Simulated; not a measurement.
# Preparing BaLiF3 (Pm-3m) as a host crystal

Aim: the runs on the perfect crystal BaLiF3 (Pm-3m) that a defect calculation needs first.

Method: plane-wave PAW DFT, PBEsol; single point of the host's primitive cell on a dense mesh; PAW set soft_1, in the first sound run; inputs show where later runs differ.

Report form: the programs' logs are mostly left out.

## (1) The structure

Symmetry: Pm-3m, No. 221, cubic system. The conventional cell has a = 3.959 Å, b = 3.959 Å, c = 3.959 Å, α = 90.00°, β = 90.00°, γ = 90.00°. Nearest to Ba lie 12 F at 2.80 Å. Li has 6 F at 1.98 Å nearest. F has 2 Li at 1.98 Å and 4 Ba at 2.80 Å nearest. Farther neighbours and most contacts between anions are not listed.

## (2) Primitive cell on a dense mesh

A dense mesh gives the host's converged energy, against which the supercell's sampling is tested.

File dense/input.yaml:

```yaml
crystal:
  lattice:
    - [3.95853372, 0.0, 0.0]
    - [0.0, 3.95853372, 0.0]
    - [0.0, 0.0, 3.95853372]
  atoms:
    - { symbol: Ba, position: [0.0, 0.0, 0.0] }
    - { symbol: Li, position: [0.5, 0.5, 0.5] }
    - { symbol: F, position: [0.0, 0.5, 0.5] }
    - { symbol: F, position: [0.5, 0.5, 0.0] }
    - { symbol: F, position: [0.5, 0.0, 0.5] }
basis:
  ecutwfc: 420
  xc_grid: 2
hamiltonian:
  xc: pbesol
  pseudopotentials: { kind: paw, paw: { folder: soft_1 }, xc_functional: pbe }
kpoints:
  mp_grid: { grid: [7, 7, 7] }
scf:
  occupations: { method: fermi_dirac, width: 0.01 }
  max_iter: 80
```

Command:

```
$ dft run input.yaml --threads 4 --pin off --max-ram 15073MiB --backend cpu --events-out ev --progress --plain --runs-dir out
```

Run time: 0.72 s. Hardware: 4 threads of Arm Neoverse V1, shared host; peak memory 0.32 GiB.

## (3) Self-consistent run

This step: plane-wave PAW DFT, PBEsol; single point of the defect-free supercell, a test of its k-points; PAW set soft_1.

System of this step: BaLiF3 (Pm-3m). Symmetry: Pm-3m, No. 221, cubic system. Conventional cell: a = 3.959 Å, b = 3.959 Å, c = 3.959 Å, α = 90.00°, β = 90.00°, γ = 90.00°. Ba has 12 F at 2.80 Å nearest. Li has 6 F at 1.98 Å nearest. Nearest to F lie 2 Li at 1.98 Å and 4 Ba at 2.80 Å. Farther neighbours and most contacts between anions are not listed.

File pristine.sampling/input.yaml:

```yaml
crystal:
  lattice:
    - [7.9170674401, 0.0, 0.0]
    - [0.0, 7.9170674401, 0.0]
    - [0.0, 0.0, 7.9170674401]
  atoms:
    - { symbol: Ba, position: [0.0, 0.0, 0.0] }
    - { symbol: Li, position: [0.25, 0.25, 0.25] }
    - { symbol: F, position: [0.0, 0.25, 0.25] }
    - { symbol: F, position: [0.25, 0.25, 0.0] }
    - { symbol: F, position: [0.25, 0.0, 0.25] }
    - { symbol: Ba, position: [0.0, 0.0, 0.5] }
    - { symbol: Li, position: [0.25, 0.25, 0.75] }
    - { symbol: F, position: [0.0, 0.25, 0.75] }
[... 28 atom lines left out ...]
    - { symbol: Li, position: [0.75, 0.75, 0.75] }
    - { symbol: F, position: [0.5, 0.75, 0.75] }
    - { symbol: F, position: [0.75, 0.75, 0.5] }
    - { symbol: F, position: [0.75, 0.5, 0.75] }
basis:
  ecutwfc: 420
  xc_grid: 2
hamiltonian:
  xc: pbesol
  pseudopotentials: { kind: paw, paw: { folder: soft_1 }, xc_functional: pbe }
kpoints:
  mp_grid: { grid: [1, 1, 1] }
scf:
  occupations: { method: fermi_dirac, width: 0.01 }
  max_iter: 80
```

Elapsed: 2 s, on 4 threads; peak memory 0.58 GiB.

Numbers from this step:

```yaml
energy_over_dense_mesh: 0.009741 eV/atom
```

## (4) Defect free supercell relaxed from its symmetric sites

This cell, the one that will hold the defects, is built from the relaxed host. Symmetry fixes every atom, so this run gives the energy of the symmetric cell at the supercell's k-points, the reference for the test of stability.

This step: plane-wave PAW DFT, PBEsol; relaxation of the defect-free supercell from its symmetric sites; PAW set soft_1.

pristine.symmetric/input.yaml, as its differences from pristine.sampling/input.yaml of step 3:

```diff
@@ -57 +57,12 @@
   max_iter: 80
+output:
+  forces: true
+relax:
+  f_tol: 0.01
+  max_steps: 60
+  escape_saddle: false
+checkpoint:
+  write: "../pristine.symmetric.run"
+  compress: false
+  write_wavefunctions: false
+  write_every: 100000
```

Wall time 2.3 s (4 threads); peak memory 0.6 GiB; 8 s of CPU time.

The forces vanish from the start, and no atom moves.

## (5) Defect free supercell relaxed from displaced atoms

This step: plane-wave PAW DFT, PBEsol; relaxation of the defect-free supercell from random displacements, a test of the host's stability; PAW set soft_1.

pristine.rattled/input.yaml, as its differences from pristine.symmetric/input.yaml of step 4:

```diff
@@ -61,6 +61,6 @@
   f_tol: 0.01
-  max_steps: 60
-  escape_saddle: false
+  max_steps: 120
+  random_displacement: { amplitude: 0.08, seed: 2879 }
 checkpoint:
-  write: "../pristine.symmetric.run"
+  write: "../pristine.rattled.run"
   compress: false
```

It took 9.7 s on 4 threads; peak memory 0.6 GiB.

The steps of the relaxation:

| step | energy less that of the first step (eV) | largest force component (eV/Å) |
| --- | --- | --- |
| 1 | 0.0000 | 0.5368 |
| 2 | -0.0168 | 0.7973 |
| 3 | -0.5116 | 0.0210 |
| 4 | -0.5116 | 0.0210 |
| 5 | -0.5130 | 0.0016 |

The relaxed structure:

```xyz
40
Lattice="7.9171 0.0000 0.0000 0.0000 7.9171 0.0000 0.0000 0.0000 7.9171" Properties=species:S:1:pos:R:3 pbc="T T T"
Ba    0.0009   -0.0059    0.0032
Li    1.9799    1.9736    1.9824
F     0.0006    1.9700    1.9849
F     1.9772    1.9751    0.0031
F     1.9834   -0.0060    1.9804
Ba    0.0008   -0.0059    3.9617
Li    1.9799    1.9733    5.9408
F     0.0007    1.9788    5.9381
F     1.9825    1.9715    3.9614
F     1.9743   -0.0058    5.9426
Ba    0.0009    3.9527    0.0032
Li    1.9801    5.9319    1.9825
F     0.0006    5.9354    1.9813
F     1.9809    5.9301    0.0029
F     1.9764    3.9527    1.9841
Ba    0.0009    3.9527    3.9618
Li    1.9802    5.9320    5.9408
F     0.0008    5.9263    5.9417
F     1.9790    5.9338    3.9616
F     1.9855    3.9526    5.9389
Ba    3.9593   -0.0059    0.0031
Li    5.9385    1.9734    1.9823
F     3.9591    1.9770    1.9795
F     5.9410    1.9710    0.0029
F     5.9348   -0.0058    1.9845
Ba    3.9594   -0.0058    3.9616
Li    5.9386    1.9734    5.9410
F     3.9592    1.9678    5.9433
F     5.9358    1.9757    3.9616
F     5.9442   -0.0059    5.9385
Ba    3.9594    3.9527    0.0031
Li    5.9387    5.9319    1.9824
F     3.9592    5.9282    1.9832
F     5.9376    5.9342    0.0030
F     5.9419    3.9526    1.9799
Ba    3.9595    3.9527    3.9617
Li    5.9387    5.9320    5.9411
F     3.9592    5.9376    5.9398
F     5.9395    5.9297    3.9615
F     5.9329    3.9527    5.9433
```

The relaxation ends 13 meV an atom lower than the displaced start, with a largest force component of 0.0016 eV/Å.

## (6) Outcome

```yaml
supercell_relaxed_in_its_symmetry_less_the_displaced_and_relaxed_one: 0.000 eV
energy_an_atom_at_the_zone_centre_alone_less_that_on_the_dense_mesh: 0.010 eV
```

In words: Step 5: The energy fell by 0.513 eV from the randomly displaced start; against the sites as typed, F30 ends farthest off, by 0.01 Å, once the mean shift is taken out. The displaced cell ends within 0.01 eV of the symmetric one relaxed in its symmetry, so no lower structure shows in this supercell. All at zero temperature.

[Logs are printed without paths, hosts, clocks, repeated set-up lines and the standing remarks that a program may print on its own settings, such as how far it seeks lower states.]

[Hosts, paths, dates, database ids (printed as entryN), source tags and the programs' standing remarks are cut or masked in the printed files.]

[Runs of the host that timed out are not shown.]

[For some hosts the program warned that the k-mesh of the response run may be too coarse for force constants and the static dielectric constant; such warnings are not always shown.]
